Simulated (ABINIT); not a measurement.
# KI (Pm-3m): G0W0 with ABINIT, start to end, part 3 of 3

How does a plane-wave GW calculation on KI (Pm-3m) run from the first input to the gap?

ABINIT 10.8.3; LDA and many-body steps on it, plane waves. Known limits of the many-body steps: not at the basis limit; no spin-orbit coupling; coarse k mesh.

So far. Step 4 (Empty states on the mesh, 2×2×2 mesh, 44 bands): On this mesh the gap is 2.984 eV. Step 5 (Screening, 2×2×2 mesh, 40 bands, screening to 87.1 eV): Local fields lower ε∞ by 17 %. On a Γ-centred mesh this coarse the value itself is usually too large, while a short band sum pulls it down.

**6. Self-energy, 2×2×2 mesh, 40 bands, screening to 87.1 eV**

The self-energy is evaluated for the states that the input lists, and the levels follow from it, in one-shot runs by the linearised quasiparticle equation.

This step: G0W0 on LDA, plane waves, norm-conserving pseudopotentials.

File run.abi:

```
acell 3*1.0 Angstrom
rprim 
  4.291196660000 0.000000000000 0.000000000000
  0.000000000000 4.291196660000 0.000000000000
  0.000000000000 0.000000000000 4.291196660000
ntypat 2
znucl 19 53
natom 2
typat 1 2
xred 
  0.000000000000 0.000000000000 0.000000000000
  0.500000000000 0.500000000000 0.500000000000
pp_dirpath "pseudos"
pseudos "K.upf, I.upf"
ecut 32
ngkpt 2 2 2
nshiftk 1
shiftk 0 0 0
kptopt 1
chksymbreak 0
istwfk *1
occopt 1
irdwfk 1
optdriver 4
nband 40
gwcalctyp 0
ecutsigx 32
symsigma 1
nkptgw 2
kptgw 
  0.5000000000 0.5000000000 0.0000000000
  0.0000000000 0.0000000000 0.0000000000
bdgw 
  6 10
  6 11
ecuteps 3.2
irdscr 1
ppmodel 1
indata_prefix "in"
outdata_prefix "out"
tmpdata_prefix "tmp"
```

On the command line:

```bash
$ OMP_NUM_THREADS=1 mpirun -n 4 abinit run.abi > log
```

Numbers of over 12 decimals in the logs are rounded to 6 here.

The log of the run:

```text
.Version 10.8.3 of ABINIT. v10.8.2 released Aug 2026.

 Symmetries : space group Pm -3 m (#221); Bravais cP (primitive cubic)
[... echo of the input left out ...]
== DATASET  1 ==================================================================
-   mpi_nproc: 4, omp_nthreads: 1 (-1 if OMP is not activated)

--- !DatasetInfo
iteration_state: {dtset: 1, }
dimensions: {natom: 2, nkpt: 4, mband: 40, nsppol: 1, nspinor: 1, nspden: 1, mpw: 4636, }
cutoff_energies: {ecut:  32.0, pawecutdg:  -1.0, }
electrons: {nelect:   1.60000000E+01, charge:   0.00000000E+00, occopt:   1.00000000E+00, tsmear:   1.00000000E-02, }

 SIGMA: Calculation of the GW corrections

 Based on a program developped by R.W. Godby, V. Olevano, G. Onida, and L. Reining.
 Incorporated in ABINIT by V. Olevano, G.-M. Rignanese, and M. Torrent.
.Using double precision arithmetic ; gwpc =  8

[... cell and pseudopotentials left out ...]
--------------------------------------------------------------------------------

 ==== K-mesh for the wavefunctions ====
 Number of points in the irreducible wedge :     4
[... list of points left out ...]
 Together with 48 symmetry operations and time-reversal symmetry
 yields     8 points in the full Brillouin Zone.

 ==== Q-mesh for screening function ====
 Number of points in the irreducible wedge :     4
[... list of points left out ...]
 Together with 48 symmetry operations and time-reversal symmetry
 yields     8 points in the full Brillouin Zone.

 vcoul_init : cutoff-mode = AUXILIARY_FUNCTION
 q-points for optical limit:   1
     1)      0.000010    0.000020    0.000030
 setmesh: FFT mesh size selected  =    45x   45x   45
          total number of points  =        91125

 Number of electrons calculated from density =   16.0000; Expected =   16.0000
 average of density, n =  0.030005
 r_s =    1.9964
 omega_plasma =   16.7090 [eV]

 === KS Band Gaps ===
  >>>> For spin  1
   Minimum direct gap =   3.3522 [eV], located at k-point      :   0.0000  0.0000  0.0000
   Fundamental gap    =   2.9838 [eV], Top of valence bands at :   0.5000  0.5000  0.0000
                                       Bottom of conduction at :   0.0000  0.0000  0.0000
 SIGMA fundamental parameters:
 PLASMON POLE MODEL  1
 number of plane-waves for SigmaX                 4625
 number of plane-waves for SigmaC and W            147
 number of plane-waves for wavefunctions          4625
 number of bands                                    40
 number of independent spin polarizations            1
 number of spinorial components                      1
 number of k-points in IBZ                           4
 number of q-points in IBZ                           4
 number of symmetry operations                      48
 number of k-points in BZ                            8
 number of q-points in BZ                            8
 number of frequencies for dSigma/dE                 9
 frequency step for dSigma/dE [eV]                0.25
 number of omega for Sigma on real axis              0
 max omega for Sigma on real axis  [eV]           0.00
 zcut for avoiding poles [eV]                     0.10

 EPSILON^-1 parameters (SCR file):
 dimension of the eps^-1 matrix on file            147
 dimension of the eps^-1 matrix used               147
 number of plane-waves for wavefunctions          4625
 number of bands                                    40
 number of q-points in IBZ                           4
 number of frequencies                               2
 number of real frequencies                          1
 number of imag frequencies                          1

 matrix elements of self-energy operator (all in [eV])

 Perturbative Calculation

--- !SelfEnergy_ee
iteration_state: {dtset: 1, }
kpoint     : [   0.500,    0.500,    0.000, ]
spin       : 1
KS_gap     :    3.663
QP_gap     :    5.444
Delta_QP_KS:    1.781
data: !SigmaeeData |
     Band     E0 <VxcDFT>   SigX SigC(E0)      Z dSigC/dE  Sig(E)    E-E0       E
        6  -0.429 -10.326 -13.514   2.189   0.801  -0.249 -11.125  -0.799  -1.228
        7  -0.429 -10.326 -13.514   2.189   0.801  -0.249 -11.125  -0.799  -1.228
        8   1.313 -11.349 -14.380   2.272   0.807  -0.239 -11.961  -0.613   0.700
        9   4.976  -7.412  -3.047  -2.964   0.834  -0.199  -6.243   1.169   6.144
       10   6.804  -8.569  -3.617  -2.993   0.832  -0.201  -6.939   1.630   8.434

--- !SelfEnergy_ee
iteration_state: {dtset: 1, }
kpoint     : [   0.000,    0.000,    0.000, ]
spin       : 1
KS_gap     :    3.352
QP_gap     :    5.199
Delta_QP_KS:    1.847
data: !SigmaeeData |
     Band     E0 <VxcDFT>   SigX SigC(E0)      Z dSigC/dE  Sig(E)    E-E0       E
        6   0.944 -11.106 -14.169   2.241   0.806  -0.241 -11.769  -0.663   0.282
        7   0.944 -11.106 -14.169   2.241   0.806  -0.241 -11.769  -0.663   0.282
        8   0.944 -11.106 -14.169   2.241   0.806  -0.241 -11.769  -0.663   0.282
        9   4.297  -7.545  -3.043  -3.083   0.835  -0.198  -6.361   1.184   5.481
       10   5.876  -7.801  -3.166  -2.968   0.833  -0.201  -6.413   1.389   7.264
       11   5.876  -7.801  -3.166  -2.968   0.833  -0.201  -6.413   1.389   7.264

== END DATASET(S) ==============================================================
================================================================================

 -outvars: echo values of variables after computation  --------
           etotal      0.0000000000E+00
            nband          40
             nkpt           4
          spgroup         221
 [... the other variables as echoed above ...]

 Calculation completed.
```

Run time: 2.8 s. Hardware: 4 MPI ranks of Arm Neoverse V2, shared host; peak memory 0.16 GiB.

This step gave:

```
G0W0 gap on the points computed              : 4.781 eV
starting gap on the mesh                     : 2.984 eV
k of the valence top                         : 0.5, 0.5, 0
k of the conduction bottom                   : 0, 0, 0
Z at the valence top                         : 0.807
Z at the conduction bottom                   : 0.835
least direct G0W0 gap on the computed points : 5.199 eV
```

The gap on the mesh goes from 2.98 eV to 4.78 eV, a correction of +1.80 eV.

Limits: finite bands, cutoff and mesh; no spin-orbit coupling; coarse k mesh. v1 is the top filled band, c1 the lowest empty one. The levels before and after the correction (eV, zero at the valence-band top of each column):

```csv
,conduction bottom,valence top
Kohn-Sham,2.98,0.00
G0W0,4.78,0.00
```

```csv
,level,energy (eV)
Kohn-Sham,(0.5 0.5 0) v3-v2,-1.742
Kohn-Sham,(0.5 0.5 0) v1,0.000
Kohn-Sham,(0.5 0.5 0) c1,3.663
Kohn-Sham,(0.5 0.5 0) c2,5.491
Kohn-Sham,Γ v3-v1,-0.368
Kohn-Sham,Γ c1,2.984
Kohn-Sham,Γ c2-c3,4.563
G0W0,(0.5 0.5 0) v3-v2,-1.928
G0W0,(0.5 0.5 0) v1,0.000
G0W0,(0.5 0.5 0) c1,5.444
G0W0,(0.5 0.5 0) c2,7.734
G0W0,Γ v3-v1,-0.418
G0W0,Γ c1,4.781
G0W0,Γ c2-c3,6.564
```

**7. Where the time went**

Times are wall times on 4 MPI ranks of Arm Neoverse V2, shared host, good to a factor of about two.

```csv
step,time,share,memory (GiB)
ground state,9.8 s,24 %,0.32
bands along the symmetry lines,19 s,48 %,0.31
empty states on the mesh,6.1 s,15 %,0.27
screening,2.6 s,6 %,0.12
self-energy,2.8 s,7 %,0.16
```

**8. Outcome**

```
LDA gap              : 2.98 eV, indirect
G0W0 gap on the mesh : 4.78 eV
GW settings          : 2×2×2 mesh, 40 bands, screening to 87.1 eV, Godby-Needs plasmon pole
known limits         : not at the basis limit; no spin-orbit coupling; coarse k mesh
```

In words: G0W0 moves the gap on the mesh from 2.98 eV to 4.78 eV (+1.80 eV), with Z of 0.81 and 0.83 at the edges. Local fields lower the RPA ε∞ on this mesh from 5.74 to 4.79; a Γ-centred mesh this coarse tends to raise both, most where the direct gap is narrow, while a short band sum lowers them. Only 2 of the mesh's irreducible points were corrected, so a valley elsewhere could overtake. The dearest step here is «bands along the symmetry lines». Bands and cutoff are finite, so the gap is not at the basis limit. The miss can reach some tenths of an eV and take either sign; the mesh is an error of its own. In the G0W0 run levels were corrected at 2 k points alone, so a gap called «on the mesh» is the least over those, and an edge elsewhere would be missed. The 2×2×2 mesh is coarse for this cell, which bears on the long-range parts of exchange and screening. The many-body steps are scalar-relativistic: spin-orbit coupling is not in them.

[Paths, hosts, dates, memory and timing lines, banners, echoed tables and standing remarks are left out of the program output.]

[Logs are printed without paths, hosts, clocks, repeated set-up lines and the standing remarks that a program may print on its own settings, such as how far it seeks lower states.]

[Runs of the session that timed out or met a known fault of the program may be left out.]

[Hosts, paths, dates, database ids (printed as entryN), source tags and the programs' standing remarks are cut or masked in the printed files.]

[G0W0 gaps are taken among the corrected bands and points alone; a level outside them can change the order at an edge.]

[Where the unnamed code stands beside ABINIT at settings called matched, ABINIT's density can come from a denser mesh and the files from another edition; pairs whose starting gaps differed by over 0.03 eV were left out, so agreement reads better than it is.]
